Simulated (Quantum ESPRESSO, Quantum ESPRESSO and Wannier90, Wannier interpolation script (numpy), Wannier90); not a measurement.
## Nb: spin Hall conductivity from Wannier functions

How well does Nb turn a charge current into a spin current?

Calculated with Quantum ESPRESSO and Wannier90; PBE, plane waves, spinors with spin–orbit coupling; Wannier interpolation.

Most raw output is cut from this account.

The database entry behind the starting cell differs from later determinations by our own check (about 0.8 % long, hydrogen-cycled sample), so it need not match the best structure at ambient conditions.

**1. The starting structure**

It takes space group Im-3m (No. 229, cubic). The conventional cell has a = 3.328 Å, b = 3.328 Å, c = 3.328 Å, α = 90.00°, β = 90.00°, γ = 90.00°. Nb has 8 Nb at 2.88 Å nearest.

Structure file:

```cif
data_structure
_symmetry_space_group_name_H-M 'Im-3m'
_symmetry_Int_Tables_number 229
_cell_length_a 3.3279
_cell_length_b 3.3279
_cell_length_c 3.3279
_cell_angle_alpha 90.000
_cell_angle_beta 90.000
_cell_angle_gamma 90.000
_cell_volume 36.86
loop_
_atom_site_label
_atom_site_type_symbol
_atom_site_symmetry_multiplicity
_atom_site_Wyckoff_symbol
_atom_site_fract_x
_atom_site_fract_y
_atom_site_fract_z
_atom_site_occupancy
Nb1 Nb 2 a 0.00000 0.00000 0.00000 1
```

The cell is taken from the Crystallography Open Database. 

**2. The state with spin–orbit coupling**

A spin Hall current needs spin–orbit coupling here, so the states are spinors from the start. The run fixes the density and the energy scale for the windows of the Wannier step.

Input file scf.in:

```
&control
  calculation = 'scf', prefix = 'w', outdir = './tmp', pseudo_dir = './pseudo'
/
&system
  ibrav = 0, nat = 1, ntyp = 1
  ecutwfc = 70
  occupations = 'smearing', smearing = 'fd', degauss = 0.003675
  nbnd = 29
  noncolin = .true., lspinorb = .true.
/
&electrons
  conv_thr = 1e-09, mixing_beta = 0.4, mixing_mode = 'plain', electron_maxstep = 100
/
CELL_PARAMETERS angstrom
 -1.66395000 1.66395000 1.66395000
 1.66395000 -1.66395000 1.66395000
 1.66395000 1.66395000 -1.66395000
ATOMIC_SPECIES
 Nb 1.0 Nb.upf
ATOMIC_POSITIONS crystal
 Nb 0.00000000 0.00000000 0.00000000
K_POINTS automatic
 9 9 9 0 0 0
```

Launch:

```bash
OMP_NUM_THREADS=1 mpirun -n 4 pw.x -nk 4 -in scf.in > scf.out
```

Wall time 7.1 s (4 MPI ranks of Intel Xeon Platinum 8488C (Sapphire Rapids), shared host).

This step gave:

```yaml
fermi_energy: 17.53 eV
```

The run, held to time reversal, converged; its Fermi energy lies at 17.53 eV on this program's zero.

**3. States along a path**

A path that lies mostly off the mesh serves as the test of the interpolation.

Input file bands.in:

```
&control
  calculation = 'bands', prefix = 'w', outdir = './tmp', pseudo_dir = './pseudo', verbosity = 'low'
/
&system
  ibrav = 0, nat = 1, ntyp = 1
  ecutwfc = 70
  occupations = 'smearing', smearing = 'fd', degauss = 0.003675
  nbnd = 29
  noncolin = .true., lspinorb = .true.
/
&electrons
  conv_thr = 1e-09, mixing_beta = 0.4, mixing_mode = 'plain', electron_maxstep = 100, diago_full_acc = .true.
/
CELL_PARAMETERS angstrom
 -1.66395000 1.66395000 1.66395000
 1.66395000 -1.66395000 1.66395000
 1.66395000 1.66395000 -1.66395000
ATOMIC_SPECIES
 Nb 1.0 Nb.upf
ATOMIC_POSITIONS crystal
 Nb 0.00000000 0.00000000 0.00000000
K_POINTS crystal_b
6
 0.00000000 0.00000000 0.00000000 10
 0.50000000 -0.50000000 0.50000000 10
 0.00000000 0.00000000 0.50000000 10
 0.00000000 0.00000000 0.00000000 10
 0.25000000 0.25000000 0.25000000 10
 0.50000000 -0.50000000 0.50000000 10
```

Launch:

```bash
OMP_NUM_THREADS=1 mpirun -n 4 pw.x -nk 4 -in bands.in > bands.out
```

It took 7.1 s on 4 MPI ranks.

**4. States on the Wannier mesh**

This interface needs every point of a uniform mesh, without symmetry, and many empty states for the outer window.

Input file nscf.in:

```
&control
  calculation = 'nscf', prefix = 'w', outdir = './tmp', pseudo_dir = './pseudo', verbosity = 'low'
/
&system
  ibrav = 0, nat = 1, ntyp = 1
  ecutwfc = 70
  occupations = 'smearing', smearing = 'fd', degauss = 0.003675
  nbnd = 46
  noncolin = .true., lspinorb = .true.
  nosym = .true., noinv = .true.
/
&electrons
  conv_thr = 1e-09, mixing_beta = 0.4, mixing_mode = 'plain', electron_maxstep = 100, diago_full_acc = .true.
/
CELL_PARAMETERS angstrom
 -1.66395000 1.66395000 1.66395000
 1.66395000 -1.66395000 1.66395000
 1.66395000 1.66395000 -1.66395000
ATOMIC_SPECIES
 Nb 1.0 Nb.upf
ATOMIC_POSITIONS crystal
 Nb 0.00000000 0.00000000 0.00000000
K_POINTS crystal
216
 0.0000000000 0.0000000000 0.0000000000 0.00462963
 0.0000000000 0.0000000000 0.1666666667 0.00462963
 0.0000000000 0.0000000000 0.3333333333 0.00462963
 ... (the rest of the uniform mesh)
```

Launch:

```bash
OMP_NUM_THREADS=1 mpirun -n 4 pw.x -nk 4 -in nscf.in > nscf.out
```

Elapsed: 49 s, on 4 MPI ranks.

**5. Overlaps, projections and spin matrices**

Overlaps between neighbouring points give spreads and the position operator; the spin matrices serve the spin current.

Input file pw2wan.in:

```
&inputpp
  outdir = './tmp', prefix = 'w', seedname = 'w'
  write_mmn = .true., write_amn = .true., write_spn = .true., spn_formatted = .true.
/
```

Launch:

```bash
OMP_NUM_THREADS=1 mpirun -n 4 pw2wannier90.x -in pw2wan.in > pw2wannier90.out
```

Run time: 20 s. Hardware: 4 MPI ranks.

**6. Wannier90**

The subspace is chosen for smoothness across the zone with the frozen states kept; with no localisation steps the functions are the projections of the trial orbitals on that subspace.

Input file w.win:

```
num_wann = 18
num_bands = 38
exclude_bands = 1-8
dis_win_max = 55.27
dis_froz_max = 20.53
dis_num_iter = 100
dis_conv_tol = 1e-7
dis_mix_ratio = 0.8
num_iter = 0
conv_tol = 1e-6
conv_window = 4
num_print_cycles = 50
guiding_centres = true
spinors = true
spn_formatted = true
write_u_matrices = true
begin projections
f=0.000000,0.000000,0.000000:s;p;d
end projections
begin unit_cell_cart
ang
 -1.66395000 1.66395000 1.66395000
 1.66395000 -1.66395000 1.66395000
 1.66395000 1.66395000 -1.66395000
end unit_cell_cart
begin atoms_frac
Nb 0.00000000 0.00000000 0.00000000
end atoms_frac
mp_grid = 6 6 6
begin kpoints
 0.0000000000 0.0000000000 0.0000000000
 0.0000000000 0.0000000000 0.1666666667
 0.0000000000 0.0000000000 0.3333333333
 ... (the rest of the uniform mesh)
end kpoints
```

Launch:

```bash
OMP_NUM_THREADS=1 mpirun -n 4 wannier90.x w > wannier90.out
```

Read from the output:

* gauge-invariant spread: 18.29 Å²
* diagonal spread: 3.98e-4 Å²
* off-diagonal spread: 12.65 Å²
* total spread: 30.94 Å²

**7. Check of the interpolation**

Before any sum the model is held against the path.

Input file w.win:

```
(the same file with)
geninterp = true
```

Launch:

```bash
OMP_NUM_THREADS=1 postw90.x w > geninterp.out
```

Elapsed: 1.1 s, on 1 MPI rank.

Wannier model against the run's bands. Electronic bands along the path, in eV, zero at the Fermi level; # counts the bands kept:

| point | #3 | #4 | #5 | #6 | #7 | #8 | #9 | #10 |
| --- | --- | --- | --- | --- | --- | --- | --- | --- |
| Γ | 0.33 | 0.33 | 0.33 | 0.33 | 0.44 | 0.44 | 3.37 | 3.37 |
| halfway | -0.99 | -0.99 | 0.90 | 0.90 | 1.01 | 1.01 | 2.51 | 2.51 |
| H | -3.60 | -3.60 | 5.40 | 5.40 | 5.40 | 5.40 | 5.57 | 5.57 |
| halfway | -1.75 | -1.75 | 0.83 | 0.83 | 1.76 | 1.76 | 5.83 | 5.83 |
| N | -1.60 | -1.60 | 2.17 | 2.17 | 3.26 | 3.26 | 4.08 | 4.08 |
| halfway | -0.72 | -0.72 | -0.12 | -0.12 | 2.65 | 2.65 | 2.72 | 2.72 |
| Γ | 0.33 | 0.33 | 0.33 | 0.33 | 0.44 | 0.44 | 3.37 | 3.37 |
| halfway | -1.10 | -1.10 | -1.08 | -1.08 | 3.26 | 3.26 | 3.37 | 3.37 |
| P | -1.10 | -1.10 | -1.10 | -1.10 | 4.06 | 4.06 | 4.06 | 4.06 |
| halfway | -1.52 | -1.52 | -1.25 | -1.25 | 3.65 | 3.65 | 3.74 | 3.74 |
| H | -3.60 | -3.60 | 5.40 | 5.40 | 5.40 | 5.40 | 5.57 | 5.57 |

The same for DFT:

| point | #3 | #4 | #5 | #6 | #7 | #8 | #9 | #10 |
| --- | --- | --- | --- | --- | --- | --- | --- | --- |
| Γ | 0.33 | 0.33 | 0.33 | 0.33 | 0.44 | 0.44 | 3.21 | 3.21 |
| H | -3.60 | -3.60 | 5.40 | 5.40 | 5.40 | 5.40 | 5.57 | 5.57 |
| N | -1.60 | -1.60 | 2.17 | 2.17 | 3.22 | 3.22 | 3.89 | 3.89 |
| Γ | 0.33 | 0.33 | 0.33 | 0.33 | 0.44 | 0.44 | 3.21 | 3.21 |
| P | -1.03 | -1.03 | -1.03 | -1.03 | 4.01 | 4.01 | 4.01 | 4.01 |
| H | -3.60 | -3.60 | 5.40 | 5.40 | 5.40 | 5.40 | 5.57 | 5.57 |

This step gave:

```yaml
miss_along_the_path_near_the_fermi_energy_r_m_s: 0.0176 eV
miss_along_the_path_near_the_fermi_energy_largest: 0.0631 eV
```

**8. Sums over the zone**

The spin Berry curvature peaks sharply where spin–orbit coupling splits states near the Fermi energy, so the sum is repeated on finer meshes, and a temperature smooths the occupation step.

A script takes Wannier90's subspace and gauge as they are, with no iterations of its own, and reads the exact spin matrices. Pairs of states closer than 0.02 eV are damped in the spin and orbital sums (the key broadening serves the optics alone). Meshes are rounded to multiples of the Wannier mesh, and the results are averaged over the point group, which imposes its zeros and equalities. The key l_leaves_out drops the listed p shells from the orbital operator. 

Input file berry.in:

```
seed = w
model = wannier90
reduce_mesh = true
fermi_energy = 17.52648
temperature = 300
threads = 4
electrons = 5
meshes = 42 42 42  90 90 90  132 132 132
outer_window = 11.46 55.27
frozen_window = 11.46 20.53
l_leaves_out = 2  # p shells of the metals
broadening = 0.1
```

Launch:

```bash
python berry.py berry.in
```

The model follows the run's bands within 1.5 eV of the Fermi energy to 18 meV r.m.s. and 63 meV at worst, inside the 50 and 400 meV that were set as limits.

On the meshes from coarse to fine the spin Hall component z:xy at 300 K reads -74, -74 and -73 (hbar/e) S/cm. The last step changes it by under 1 %, so at the Fermi energy the sum has settled for this model.

T = 300 K, mesh [132, 132, 132]. The spin Hall conductivity, z:xy = x:yz = y:zx by shift of the Fermi energy, zero at the neutral filling:

shift of the Fermi energy (eV), spin Hall conductivity, z:xy = x:yz = y:zx ((hbar/e) S/cm) and a bar from the least value:
```
    -1.50        466 ##############################
    -1.35        103 ####################
    -1.20        -54 ###############
    -1.05       -185 ############
    -0.95       -268 #########
    -0.80       -372 ######
    -0.65       -323 ########
    -0.50       -599 
    -0.35       -203 ###########
    -0.20        -92 ##############
    -0.05        -71 ###############
     0.00        -73 ###############
     0.05        -82 ###############
     0.20       -170 ############
     0.35       -311 ########
     0.50       -380 ######
     0.65       -366 #######
     0.80       -332 ########
     0.95       -311 ########
     1.05       -301 ########
     1.20       -279 #########
     1.35       -264 #########
     1.50       -254 ##########
```

**9. Spin Hall conductivity by postw90**

postw90 gives one component by its own formula, as a check of size and sign.

Input file w.win:

```
(the same file with)
berry = true
berry_task = shc
shc_method = qiao
berry_kmesh = 30 30 30
shc_alpha = 1
shc_beta = 2
shc_gamma = 3
kubo_adpt_smr = false
kubo_smr_fixed_en_width = 0.1
fermi_energy_min = 16.5265
fermi_energy_max = 18.5265
fermi_energy_step = 0.1
```

Launch:

```bash
OMP_NUM_THREADS=1 mpirun -n 4 postw90.x w > shc.out
```

T = 0 K, mesh [30, 30, 30]. Table of spin Hall conductivity, z:xy by shift of the Fermi energy, zero at the Fermi energy typed for the model:

```csv
shift of the Fermi energy (eV),"spin Hall conductivity, z:xy ((hbar/e) S/cm)"
-1.000,-240
-0.900,-219
-0.800,-222
-0.700,-342
-0.600,-252
-0.500,-732
-0.400,-210
-0.300,-120
-0.200,-90.1
-0.100,-79.2
0.000,-86.7
0.100,-103
0.200,-189
0.300,-256
0.400,-283
0.500,-310
0.600,-319
0.700,-333
0.800,-269
0.900,-280
1.000,-315
```

The scan is centred on the Fermi energy typed for the model. At zero temperature and on this coarse mesh it is a rough check: at zero shift it gives -86.7, and the dense sum at 300 K gave -73.1 for this component. The two also damp close pairs of states differently (0.1 and 0.02 eV), which matters where spin–orbit splittings are that small.

**10. Size in conductance quanta**

The volume an atom is 18.43 Å³, and its cube root, d = 2.64 Å, serves as a length scale. One conductance quantum over that length gives (e²/h)/d = 3.874×10⁻⁵ S / 2.64×10⁻⁸ cm = 1467 S/cm. The computed -73 (ħ/e) × S/cm is -0.05 of that. For a sample with a resistivity of 50 μΩ cm (σ = 2×10⁴ S/cm, a value assumed for the example) the spin Hall angle, θ = (2e/ħ) σ_s/σ, would be 2 × -73/20000 = -0.73 %; authors who leave out the factor 2 quote half of that.

**11. Results**

```yaml
spin_hall_conductivity_z_xy_spin_current_field_at_300_k: -73 (hbar/e) S/cm
wannier_functions: 18, miss along the path 18 meV r.m.s. near the Fermi energy
```

What this shows: The spin Hall conductivity z:xy is -73 (hbar/e) S/cm, a small value. Within ±1.0 eV this spin Hall component is largest in size, about -599, with the Fermi energy shifted by -0.50 eV; away from zero shift the mesh wasn't checked. Only the intrinsic part is computed; wherever there are carriers, scattering adds side-jump and skew parts of either sign.

[Logs and program files are shortened in this print: banners, set-up blocks, solver, clock and traceback lines can be left out without a mark of their own.]

[Logs are printed without paths, hosts, clocks, repeated set-up lines and the standing remarks that a program may print on its own settings, such as how far it seeks lower states.]

[Hosts, paths, dates, database ids (printed as entryN), source tags and the programs' standing remarks are cut or masked in the printed files.]

[Where a cell is said to come from a database of computed structures, the database is the Materials Project.]

[Lattice constants of own cells that a recipe calls measured were typed without a cited source.]

[This study's Quantum ESPRESSO runs used version 7.5.]
